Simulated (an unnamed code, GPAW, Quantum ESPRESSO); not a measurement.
# Angle-resolved view of the (111) face of fcc Al (6-atom slab), part 5 of 8

How far below the vacuum do the levels of the (111) face of fcc Al (6-atom slab) lie, and where along the normal do they sit?

Measurements to set the runs against:
- Work function, clean Al(111): 4.24 eV (quoted literature experimental value). Quoted in “Microstructure, Corrosion and Mechanical Properties of TiC Particles/Al-5Mg Composite Fillers for Tungsten Arc Welding of 5083 Aluminum Alloy”, 2019, pmc:6766326.

unnamed code, Quantum ESPRESSO 7.5 and GPAW 26.7.0; DFT, PBE, plane-wave PAW, default files, scalar-relativistic (the session's first sound run).

So far, work function, upper face (eV): step 3 (relaxing the atoms, PBE) 4.09; step 4 (layer-resolved bands, DOS and potential, PBE) 4.05; step 5 (with PBEsol) 4.10.

## 6. The same cell in Quantum ESPRESSO

This step: DFT, PBE, plane waves, ultrasoft GBRV pseudopotentials, scalar-relativistic (Quantum ESPRESSO 7.5).

The main run's cell is run in Quantum ESPRESSO, with other potentials, to see which digits hang on the program.

File scf.in:

```
&control
  calculation = 'scf'
  prefix = 'pes'
  outdir = './tmp'
  pseudo_dir = './pp'
  tprnfor = .true.
/
&system
  ibrav = 0
  nat = 6
  ntyp = 1
  ecutwfc = 40.0
  ecutrho = 200.0
  occupations = 'smearing'
  nbnd = 17
  smearing = 'fd'
  degauss = 0.00367
/
&electrons
  conv_thr = 6e-09
  mixing_beta = 0.3
  electron_maxstep = 120
  mixing_mode = 'local-TF'
/
ATOMIC_SPECIES
Al 26.9815 al_pbe_v1.uspp.F.UPF
CELL_PARAMETERS angstrom
 2.863506692 0.000000000 0.000000000
 1.431753346 2.479869539 0.000000000
 0.000000000 0.000000000 24.690217118
ATOMIC_POSITIONS crystal
Al -0.000000000 0.000000000 0.736681396
Al 0.333333333 0.333333333 0.641101815
Al 0.666666667 0.666666667 0.547347567
Al 0.000000000 0.000000000 0.452652433
Al 0.333333333 0.333333333 0.358898185
Al 0.666666667 0.666666667 0.263318604
K_POINTS automatic
18 18 1 0 0 0
```

Run with:

```sh
> OMP_NUM_THREADS=1 mpirun -n 8 pw.x -nk 8 -in scf.in > scf.out
```

The log of the run:

```text
Program PWSCF v.7.5 starts

     This program is part of the open-source Quantum ESPRESSO suite
     for quantum simulation of materials; please cite
         "P. Giannozzi et al., J. Phys.:Condens. Matter 21 395502 (2009);
         "P. Giannozzi et al., J. Phys.:Condens. Matter 29 465901 (2017);
         "P. Giannozzi et al., J. Chem. Phys. 152 154105 (2020);
          URL
     in publications or presentations arising from this work. More details at

     Parallel version (MPI & OpenMP), running on       8 processor cores
     Number of MPI processes:                 8
     Threads/MPI process:                     1

     MPI processes distributed on     1 nodes
     267615 MiB available memory on the printing compute node when the environment starts

     Current dimensions of program PWSCF are:
     Max number of different atomic species (ntypx) = 10
     Max number of k-points (npk) =  40000
     Max angular momentum in pseudopotentials (lmaxx) =  4
     Message from routine setup:
     using ibrav=0 with symmetry is DISCOURAGED, use correct ibrav instead

     K-points division:     npool     =       8
     Subspace diagonalization in iterative solution of the eigenvalue problem:
     a serial algorithm will be used

     G-vector sticks info
     --------------------
     sticks:   dense  smooth     PW     G-vecs:    dense   smooth      PW
     Sum         409     313    109                56359    40255    7463

     Using Slab Decomposition

     bravais-lattice index     =            0
     lattice parameter (alat)  =       5.4112  a.u.
     unit-cell volume          =    1183.1738 (a.u.)^3
     number of atoms/cell      =            6
     number of atomic types    =            1
     number of electrons       =        18.00
     number of Kohn-Sham states=           17
     kinetic-energy cutoff     =      40.0000  Ry
     charge density cutoff     =     200.0000  Ry
     scf convergence threshold =      6.0E-09
     mixing beta               =       0.3000
     number of iterations used =            8  local-TF  mixing
     Exchange-correlation= SLA  PW   PBE  PBE
                           (   1   4   3   4   0   0   0)

     celldm(1)=   5.411243  celldm(2)=   0.000000  celldm(3)=   0.000000
     celldm(4)=   0.000000  celldm(5)=   0.000000  celldm(6)=   0.000000

     crystal axes: (cart. coord. in units of alat)
               a(1) = (   1.000000   0.000000   0.000000 )
               a(2) = (   0.500000   0.866025   0.000000 )
               a(3) = (   0.000000   0.000000   8.622371 )

     reciprocal axes: (cart. coord. in units 2 pi/alat)
               b(1) = (  1.000000 -0.577350  0.000000 )
               b(2) = (  0.000000  1.154701  0.000000 )
               b(3) = (  0.000000  0.000000  0.115977 )

     PseudoPot. # 1 for Al read from file:
     ./pp/al_pbe_v1.uspp.F.UPF
     Pseudo is Ultrasoft + core correction, Zval =  3.0
     Generated by new atomic code, or converted to UPF format
     Using radial grid of  893 points,  3 beta functions with:
                l(1) =   0
                l(2) =   1
                l(3) =   2
     Q(r) pseudized with  8 coefficients,  rinner =    0.900   0.900   0.900
                                                       0.900   0.900

     atomic species   valence    mass     pseudopotential
     Al                3.00    26.98150     Al( 1.00)

     12 Sym. Ops., with inversion, found ( 6 have fractional translation)

   Cartesian axes

     site n.     atom                  positions (alat units)
         1        Al     tau(   1) = (   0.0000000   0.0000000   6.3519403  )
         2        Al     tau(   2) = (   0.5000000   0.2886751   5.5278177  )
         3        Al     tau(   3) = (   1.0000000   0.5773503   4.7194338  )
         4        Al     tau(   4) = (   0.0000000   0.0000000   3.9029372  )
         5        Al     tau(   5) = (   0.5000000   0.2886751   3.0945533  )
         6        Al     tau(   6) = (   1.0000000   0.5773503   2.2704307  )

     number of k points=    37  Fermi-Dirac smearing, width (Ry)=  0.0037
                       cart. coord. in units 2pi/alat
        k(    1) = (   0.0000000   0.0000000   0.0000000), wk =   0.0061728
        k(    2) = (   0.0000000   0.0641500   0.0000000), wk =   0.0370370
        k(    3) = (   0.0000000   0.1283001   0.0000000), wk =   0.0370370
        k(    4) = (   0.0000000   0.1924501   0.0000000), wk =   0.0370370
        k(    5) = (   0.0000000   0.2566001   0.0000000), wk =   0.0370370
        k(    6) = (   0.0000000   0.3207501   0.0000000), wk =   0.0370370
        k(    7) = (   0.0000000   0.3849002   0.0000000), wk =   0.0370370
        k(    8) = (   0.0000000   0.4490502   0.0000000), wk =   0.0370370
        k(    9) = (   0.0000000   0.5132002   0.0000000), wk =   0.0370370
        k(   10) = (   0.0000000  -0.5773503   0.0000000), wk =   0.0185185
        k(   11) = (   0.0555556   0.0962250   0.0000000), wk =   0.0370370
        k(   12) = (   0.0555556   0.1603751   0.0000000), wk =   0.0740741
        k(   13) = (   0.0555556   0.2245251   0.0000000), wk =   0.0740741
        k(   14) = (   0.0555556   0.2886751   0.0000000), wk =   0.0740741
        k(   15) = (   0.0555556   0.3528252   0.0000000), wk =   0.0740741
        k(   16) = (   0.0555556   0.4169752   0.0000000), wk =   0.0740741
[...]
k(   30) = (   0.1666667  -0.6094253   0.0000000), wk =   0.0740741
        k(   31) = (   0.2222222   0.3849002   0.0000000), wk =   0.0370370
        k(   32) = (   0.2222222  -0.7056503   0.0000000), wk =   0.0740741
        k(   33) = (   0.2222222  -0.6415003   0.0000000), wk =   0.0740741
        k(   34) = (   0.2222222  -0.5773503   0.0000000), wk =   0.0370370
        k(   35) = (   0.2777778  -0.6735753   0.0000000), wk =   0.0370370
        k(   36) = (   0.2777778  -0.6094253   0.0000000), wk =   0.0740741
        k(   37) = (   0.3333333  -0.5773503   0.0000000), wk =   0.0123457

     Dense  grid:    56359 G-vectors     FFT dimensions: (  27,  27, 216)

     Smooth grid:    40255 G-vectors     FFT dimensions: (  24,  24, 192)

     Initial potential from superposition of free atoms

     starting charge      17.9852, renormalised to      18.0000

     negative rho (up, down):  8.272E-05 0.000E+00
     Starting wfcs are   24 randomized atomic wfcs

     Self-consistent Calculation

[...]
negative rho (up, down):  1.062E-04 0.000E+00

     total energy              =     -40.19346929 Ry
     estimated scf accuracy    <       0.00000026 Ry

     iteration # 13     ecut=    40.00 Ry     beta= 0.30
     Davidson diagonalization with overlap
     ethr =  1.45E-09,  avg # of iterations =  2.6

     negative rho (up, down):  1.112E-04 0.000E+00

     total energy              =     -40.19346948 Ry
     estimated scf accuracy    <       0.00000006 Ry

     iteration # 14     ecut=    40.00 Ry     beta= 0.30
     Davidson diagonalization with overlap
     ethr =  3.49E-10,  avg # of iterations =  1.6

     negative rho (up, down):  1.086E-04 0.000E+00

     total energy              =     -40.19346953 Ry
     estimated scf accuracy    <       0.00000004 Ry

     iteration # 15     ecut=    40.00 Ry     beta= 0.30
     Davidson diagonalization with overlap
     ethr =  2.49E-10,  avg # of iterations =  1.9

     negative rho (up, down):  1.100E-04 0.000E+00

     End of self-consistent calculation

          k = 0.0000 0.0000 0.0000 (  5133 PWs)   bands (ev):

    -8.2127  -7.6946  -6.8542  -5.7886  -4.3939  -2.6877  -0.9742   1.1316
     3.2168   5.1149   6.1866   7.3741   7.5700   9.8404  10.0237  12.9199
    13.0306

          k = 0.0000 0.0642 0.0000 (  5137 PWs)   bands (ev):

    -8.1384  -7.6205  -6.7804  -5.7153  -4.3210  -2.6151  -0.9040   1.2012
     3.2853   5.1831   6.2590   7.4436   7.6384   9.8988  10.0824  11.9076
    12.3455

          k = 0.0000 0.1283 0.0000 (  5125 PWs)   bands (ev):

    -7.9158  -7.3985  -6.5593  -5.4954  -4.1026  -2.3976  -0.6938   1.4095
     3.4891   5.3845   6.4744   7.6472   7.8359   9.8602   9.9985  10.1995
    10.5365

          k = 0.0000 0.1925 0.0000 (  5101 PWs)   bands (ev):

    -7.5454  -7.0290  -6.1914  -5.1296  -3.7396  -2.0365  -0.3441   1.7538
     3.8210   5.6985   6.8116   7.7291   8.0596   8.0956   8.5386   8.9857
     9.9432

          k = 0.0000 0.2566 0.0000 (  5065 PWs)   bands (ev):

    -7.0283  -6.5133  -5.6778  -4.6192  -3.2334  -1.5343   0.1434   2.2250
     4.2366   5.6760   6.2867   6.4447   7.0988   7.3995   8.0266   8.5211
     8.7852

          k = 0.0000 0.3208 0.0000 (  5071 PWs)   bands (ev):

    -6.3657  -5.8526  -5.0201  -3.9660  -2.5864  -0.8964   0.7629   2.7603
     3.8537   4.4695   5.0597   5.2938   6.2329   6.8857   7.5523   8.0361
     8.9425

          k = 0.0000 0.3849 0.0000 (  5046 PWs)   bands (ev):

    -5.5597  -5.0489  -4.2205  -3.1727  -1.8036  -0.1395   1.4586   2.1309
     2.6840   3.4709   3.8640   4.4863   5.7682   5.8296   7.3964   7.6543
     8.9943

          k = 0.0000 0.4491 0.0000 (  5028 PWs)   bands (ev):

    -4.6127  -4.1051  -3.2822  -2.2445  -0.9005   0.4349   0.6385   1.2044
     1.9668   2.5473   2.9329   4.2260   4.6317   5.8344   6.6739   7.4112
     8.6774

          k = 0.0000 0.5132 0.0000 (  5004 PWs)   bands (ev):

[...]
8.0767

          k = 0.0000-0.5774 0.0000 (  5000 PWs)   bands (ev):

[...]
8.4238

          k = 0.0556 0.0962 0.0000 (  5139 PWs)   bands (ev):

[...]
10.9400

          k = 0.0556 0.1604 0.0000 (  5112 PWs)   bands (ev):

[...]
10.0308

          k = 0.0556 0.2245 0.0000 (  5096 PWs)   bands (ev):

[...]
9.0308

          k = 0.0556 0.2887 0.0000 (  5074 PWs)   bands (ev):

[...]
8.5515

          k = 0.0556 0.3528 0.0000 (  5061 PWs)   bands (ev):

[...]
8.1613

          k = 0.0556 0.4170 0.0000 (  5047 PWs)   bands (ev):

[...]
7.9733

          k = 0.0556 0.4811 0.0000 (  5012 PWs)   bands (ev):

[...]
k = 0.0556-0.6094 0.0000 (  4997 PWs)   bands (ev):

[...]
k = 0.1111 0.1925 0.0000 (  5069 PWs)   bands (ev):

[...]
k = 0.1111 0.2566 0.0000 (  5079 PWs)   bands (ev):

[...]
k = 0.1111 0.3208 0.0000 (  5059 PWs)   bands (ev):

[...]
k = 0.1111 0.3849 0.0000 (  5047 PWs)   bands (ev):

[...]
k = 0.1111 0.4491 0.0000 (  5027 PWs)   bands (ev):

[...]
k = 0.1111-0.6415 0.0000 (  5021 PWs)   bands (ev):

[...]
k = 0.1111-0.5774 0.0000 (  5010 PWs)   bands (ev):

[...]
k = 0.1667 0.2887 0.0000 (  5081 PWs)   bands (ev):

[...]
k = 0.1667 0.3528 0.0000 (  5060 PWs)   bands (ev):

[...]
k = 0.1667 0.4170 0.0000 (  5044 PWs)   bands (ev):

[...]
k = 0.1667-0.6736 0.0000 (  5044 PWs)   bands (ev):

[...]
k = 0.1667-0.6094 0.0000 (  5020 PWs)   bands (ev):

[...]
5.8889

          k = 0.2222 0.3849 0.0000 (  5057 PWs)   bands (ev):

[...]
6.8105

          k = 0.2222-0.7057 0.0000 (  5043 PWs)   bands (ev):

[...]
5.6302

          k = 0.2222-0.6415 0.0000 (  5043 PWs)   bands (ev):

[...]
5.5207

          k = 0.2222-0.5774 0.0000 (  5038 PWs)   bands (ev):

    -1.4618  -1.4540  -1.0055  -0.9223  -0.2352  -0.1202   0.5764   1.1063
     2.1569   2.1767   2.5281   2.6692   3.4958   4.2350   4.4081   4.9157
     5.6041

          k = 0.2778-0.6736 0.0000 (  5046 PWs)   bands (ev):

    -2.7371  -2.2371  -1.4292  -0.4224   0.7877   1.0671   1.1022   1.4667
     1.5158   2.1676   2.4252   2.9439   3.4459   3.7914   4.3699   4.8226
     5.1208

          k = 0.2778-0.6094 0.0000 (  5031 PWs)   bands (ev):

    -1.5973  -1.1054  -0.3685  -0.2770   0.1514   0.6265   0.8835   0.9509
     1.3864   1.7286   2.1551   2.3576   3.3348   3.8163   4.1067   4.8156
     5.2142

          k = 0.3333-0.5774 0.0000 (  5028 PWs)   bands (ev):

    -0.4110  -0.3982  -0.3982   0.0438   0.0438   0.1688   0.7258   0.9155
     0.9155   1.3966   2.0810   2.0810   3.5104   3.5104   3.7901   5.1121
     5.1121

     the Fermi energy is     2.7492 ev

!    total energy              =     -40.19346952 Ry
     estimated scf accuracy    <          1.5E-09 Ry
     smearing contrib. (-TS)   =      -0.00163581 Ry
     internal energy E=F+TS    =     -40.19183372 Ry

     The total energy is F=E-TS. E is the sum of the following terms:
     one-electron contribution =    -218.20282584 Ry
     hartree contribution      =     114.69124793 Ry
     xc contribution           =     -25.58039743 Ry
     ewald contribution        =      88.90014162 Ry

     convergence has been achieved in  15 iterations

     negative rho (up, down):  1.100E-04 0.000E+00

     Forces acting on atoms (cartesian axes, Ry/au):

     atom    1 type  1   force =     0.00000000    0.00000000   -0.00064053
     atom    2 type  1   force =     0.00000000   -0.00000000    0.00141617
     atom    3 type  1   force =     0.00000000    0.00000000   -0.00038986
     atom    4 type  1   force =    -0.00000000   -0.00000000    0.00038986
     atom    5 type  1   force =     0.00000000   -0.00000000   -0.00141617
     atom    6 type  1   force =     0.00000000    0.00000000    0.00064053

     Total force =     0.002266     Total SCF correction =     0.000046

     XML data file, charge density, pseudopotentials, collected wavefunctions

     Called by init_run:

     Called by electrons:

     Called by c_bands:

     Called by *egterg:

     Called by h_psi:

     General routines

     Parallel routines

=------------------------------------------------------------------------------=
   JOB DONE.
=------------------------------------------------------------------------------=
```

Numbers from this step:

* free energy: -546.8600 eV
* Fermi energy: 2.749 eV

## 7. Quantum ESPRESSO: planar potential

pp.x writes the bare plus Hartree potential and average.x takes its planar mean, whose flat part in the vacuum is the vacuum level.

File pp.in:

```
&inputpp
  prefix = 'pes'
  outdir = './tmp'
  filplot = 'v.dat'
  plot_num = 11
/
```

File average.in:

```
1
v.dat
1.0
400
3
3.779
```

Run with:

```sh
> OMP_NUM_THREADS=1 pp.x -in pp.in > pp.out
> OMP_NUM_THREADS=1 average.x < average.in > average.out
```

The log of the run:

```text
[banner, memory and clock lines left out]
Program POST-PROC v.7.5 starts

          URL

     ./tmp/pes.save/

     IMPORTANT: XC functional enforced from input :
     Exchange-correlation= PBE
                           (   1   4   3   4   0   0   0)
     Any further DFT definition will be discarded
     Please, verify this is what you really want

     G-vector sticks info

     negative rho (up, down):  1.100E-04 0.000E+00

     Calling punch_plot, plot_num =  11
     Writing data to file  v.dat
     Message from routine chdens:
     namelist plot not found or invalid, exiting
```

This step gave:

```yaml
work_function_upper_face: 4.046 eV
work_function_lower_face: 4.046 eV
```

The planar mean, electrostatic potential oscillates, so the rows of the table below give means over windows of 2.35 Å about each position, cut where the curve ends. Its maxima inside the range that stand out by 2 % of the span (Å: eV): 7.7: -0.354, 10.0: -0.575, 12.3: -0.469, 14.7: -0.575, 17.0: -0.354. Its minima: 6.5: -14.1, 8.9: -14.2, 11.2: -14.2, 13.5: -14.2, 15.8: -14.2, 18.2: -14.1.

From the Fermi level. The planar mean, electrostatic potential by z; means over each step:

```
z (Å)  planar mean, electrostatic potential (eV)
 1.18                                       4.05
 3.53                                       3.95
 5.88                                      -5.10
 8.23                                      -6.66
10.58                                      -6.82
12.93                                      -6.74
15.28                                      -6.81
17.63                                      -6.62
19.98                                       2.26
22.33                                       4.04
```

(Continued in part 6 of 8.)

[Logs are printed without paths, hosts, clocks, repeated set-up lines and the standing remarks that a program may print on its own settings, such as how far it seeks lower states.]

[Hosts, paths, dates, database ids (printed as entryN), source tags and the programs' standing remarks are cut or masked in the printed files.]

[Maps of the electrostatic potential energy from the unnamed code leave out the sawtooth potential of an applied field or a dipole correction, so their vacuum need not be flat; work functions include it.]
